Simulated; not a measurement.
# Cost against accuracy in the optics of InGaSe2 (model structure)

Settings are changed, step by step, from a base run on InGaSe2 (model structure). The structure is a model built here, which may or may not match a known phase.

Main program and level: unnamed code; DFT, PBE, plane-wave PAW, default files, scalar-relativistic, independent-particle optical response without local fields.

Most raw output is cut from this account.

**1. Starting point**

The cell holds 4 atoms: 1 In, 2 Se and 1 Ga. Cell: a = 6.722 Å, b = 3.881 Å, c = 33.707 Å, α = 90.0°, β = 90.0°, γ = 30.0°. The Ga of the upper face replaced by In in a single layer of GaSe. Vacuum lies along c. The height across the vacuum is the one that the program set for its solve, not the one typed.

**2. Relaxation**

The structure was built or cut out here, so it is relaxed before any spectrum is computed.

This step: DFT, PBE, plane-wave PAW, default files, scalar-relativistic, relaxation.

input.yaml reads:

```yaml
crystal:
  lattice:
    - [6.72237547, 0.0, 0.0]
    - [3.36118774, 1.94058264, 0.0]
    - [0.0, 0.0, 20.7757]
  atoms:
    - { symbol: In, position: [0.66666667, 0.0, 0.55801513] }
    - { symbol: Se, position: [0.0, 0.0, 0.38079081] }
    - { symbol: Se, position: [0.0, 0.0, 0.61920919] }
    - { symbol: Ga, position: [0.66666667, 0.0, 0.44198487] }
  periodic: [true, true, false]
kpoints:
  mp_grid: { grid: [13, 13, 1] }
scf:
  occupations: { method: fermi_dirac, width: 0.05 }
hamiltonian:
  xc: pbe
  pseudopotentials: { kind: paw }
output:
  forces: true
  stress: true
relax:
  f_tol: 0.02
  max_steps: 50
  cell: {}
```

Run with:

```bash
dft run input.yaml --threads 4 --pin off --max-ram 8192MiB --backend cpu --events-out ev --progress --plain --runs-dir out
```

It took 30 s on 4 threads of Intel Xeon Platinum 8559C (Emerald Rapids), shared host; peak memory 1 GiB; 1.9 min of CPU time.

With the open boundary the program solves in a cell lengthened to 33.7 Å along the normal; volumes below are of that cell.

The steps of the relaxation:

```csv
step,energy less that of the first step (eV),largest force component (eV/Å),volume (Å³)
1,0.0000,2.7282,439.71
2,-0.2619,0.7442,448.57
3,-0.3095,0.0744,450.68
4,-0.3107,0.0153,452.24
5,-0.3109,0.0074,453.57
6*,-0.3115,0.0072,453.57
```

Relaxation steps marked * repeat the geometry before them on a plane-wave basis chosen anew for their cell, so energy and pressure can jump there.

Forces are held to the 6 operations that the run works with; a distortion that breaks them can't arise in this run.

```csv
cell as run,before,after,change
a (Å),6.722,6.827,+1.6 %
b (Å),3.881,3.942,+1.6 %
```

The atoms that moved most (Å, along periodic axes as changes of fractional coordinates times the final cell, across vacuum about the mean position):

```csv
atom,dx,dy,dz,length
Ga4,0.000,0.000,-0.176,0.176
Se3,0.000,0.000,0.141,0.141
In1,0.000,0.000,0.065,0.065
Se2,0.000,0.000,-0.030,0.030
```

Final coordinates:

```xyz
4
Lattice="6.8275 0.0000 0.0000 3.4137 1.9709 0.0000 0.0000 0.0000 33.7066" Properties=species:S:1:pos:R:3
In    4.5516    0.0000   11.6580
Se    0.0000    0.0000    7.8814
Se    0.0000    0.0000   13.0051
Ga    4.5516    0.0000    9.0070
```

The relaxation ends with a largest force component of 0.0072 eV/Å.

**3. Spectrum**

With the density converged, the vertical transitions are summed over the zone.

This step: DFT, PBE, plane-wave PAW, default files, scalar-relativistic, independent-particle optical response without local fields.

input.yaml reads:

```yaml
crystal:
  lattice:
    - [6.8274674406, -8.8e-09, 0.0]
    - [3.4137337229, 1.970920078, 0.0]
    - [0.0, 0.0, 33.7066174747]
  atoms:
    - { symbol: In, position: [0.6666666667, 0.0, 0.345866942] }
    - { symbol: Se, position: [0.0, 0.0, 0.2338222857] }
    - { symbol: Se, position: [0.0, 0.0, 0.3858317715] }
    - { symbol: Ga, position: [0.6666666667, 0.0, 0.2672161639] }
  periodic: [true, true, false]
kpoints:
  mp_grid: { grid: [13, 13, 1] }
scf:
  occupations: { method: fixed }
hamiltonian:
  xc: pbe
  pseudopotentials: { kind: paw }
output:
  optics:
    e_range: [0, 12]
    de: 0.05
    sigma: 0.1
    nscf_kmesh: { grid: [24, 24, 1] }
    bands: { spectra_wanted_up_to: 12 }
```

Run time: 2.2 min. Hardware: 4 threads; peak memory 2.9 GiB; 8 min of CPU time.

This step gave:

```
static polarisability along x                         : 5.141 Å
onset (0.5 % absorbance, or the direct gap if higher) : 1.642 eV
strongest absorbance peak                             : 3.914 eV
peak absorbance                                       : 33.44 %
least direct gap on the mesh                          : 1.483 eV
bands summed                                          : 82
spectra valid up to                                   : 17.97 eV
program's estimate of the k-sum error in Im epsilon   : 0.05 %
electrons in the f-sum                                : 20.42
```

Table of absorbance of the free sheet, E ∥ x or y by photon energy; read off at these points:

photon energy (eV), absorbance of the free sheet, E ∥ x or y (%) and a bar from the least value:
```
     1.00        0.0 
     1.50        0.0 
     2.00        0.7 #
     2.50        3.5 ###
     3.00        4.3 ####
     3.50       10.8 ##########
     3.90       33.4 ##############################
     4.00       30.2 ###########################
     4.50       18.6 #################
     5.00       15.2 ##############
     5.50       13.6 ############
     6.00       20.9 ###################
     6.50       16.8 ###############
     7.00       12.6 ###########
     7.50        9.1 ########
     8.00        9.0 ########
     8.50        6.0 #####
     9.00        7.6 #######
     9.50        6.2 ######
    10.00        6.5 ######
    10.50        5.2 #####
    11.00        4.5 ####
    11.50        4.0 ####
    12.00        3.1 ###
```

**4. Settings drawn wide**

A setting or two is moved away from the usual value to see whether the spectrum cares.

input.yaml, as its differences from that of step 3:

```diff
@@ -12,3 +12,3 @@
 kpoints:
-  mp_grid: { grid: [13, 13, 1] }
+  mp_grid: { grid: [20, 20, 1] }
 scf:
@@ -25 +25,4 @@
     bands: { spectra_wanted_up_to: 12 }
+accuracy: medium
+magnetization:
+  spin_polarized: true
```

The job ended after 3.7 min (4 threads; peak memory 5 GiB; 12 min of CPU time).

The runs together. The absorbance of the free sheet by photon energy; read off at these points:

```csv
photon energy (eV),base run (%),settings drawn wide (%)
1.250,0,0
1.500,0.0480,0.0480
1.750,0.707,0.707
2.000,0.666,0.666
2.250,1.86,1.86
2.500,3.55,3.55
2.750,4.12,4.12
3.000,4.27,4.27
3.250,9.19,9.19
3.500,10.8,10.8
3.750,22.9,22.9
3.900,33.4,33.4
4.000,30.2,30.2
4.250,19.7,19.7
4.500,18.6,18.6
4.750,16.9,16.9
5.000,15.2,15.2
5.250,16.0,16.0
5.500,13.6,13.6
5.750,15.2,15.2
6.000,20.9,20.9
6.250,17.6,17.6
6.500,16.8,16.8
6.750,16.6,16.6
7.000,12.6,12.6
7.250,10.8,10.8
7.500,9.06,9.06
7.750,8.86,8.86
8.000,9.03,9.03
8.250,7.00,7.00
8.500,6.00,6.00
8.750,7.68,7.68
9.000,7.60,7.60
9.250,7.77,7.77
9.500,6.25,6.25
9.750,7.54,7.54
10.000,6.49,6.49
10.250,5.05,5.05
10.500,5.16,5.16
10.750,4.57,4.57
11.000,4.47,4.47
11.250,4.27,4.27
11.500,4.00,4.00
11.750,3.54,3.54
12.000,3.05,3.05
```

The static polarisability stays at 5.14 Å, the least direct gap stays at 1.48 eV, the onset stays at 1.64 eV and the strongest peak stays at 3.91 eV, at 1.7 times the base run's time.

**5. Summary of results**

| Item | Value |
| --- | --- |
| static polarisability along x | 5.14 Å |
| onset (0.5 % absorbance, or the direct gap if higher) | 1.64 eV |
| strongest absorbance peak | 3.91 eV |
| peak absorbance | 33.4 % |

**Reading.** The static polarisability changes by under 1 % in “settings drawn wide”. In the base run the highest peak of the absorbance is 33.4 % of normally incident light, at 3.91 eV (E ∥ x, up to 12 eV). Excitons and phonon-assisted transitions are missing, and so are local fields; PBE gaps are as a rule too small, which pulls the onset down and the polarisability up. In the base run ε includes the program's bounded estimate of what the bands above those summed add. Spin-orbit coupling is left out although heavy atoms are present. In the base run the cell is 33.7 Å high, and the in-plane polarisability is (ε − 1) times that height over 4π; a run in another cell uses its own height. Besides steps told in other documents, this task had 2 steps that the program refused or didn't finish; those not told in a step above aren't shown.

[Logs are printed without paths, hosts, clocks, repeated set-up lines and the standing remarks that a program may print on its own settings, such as how far it seeks lower states.]

[Hosts, paths, dates, database ids (printed as entryN), source tags and the programs' standing remarks are cut or masked in the printed files.]
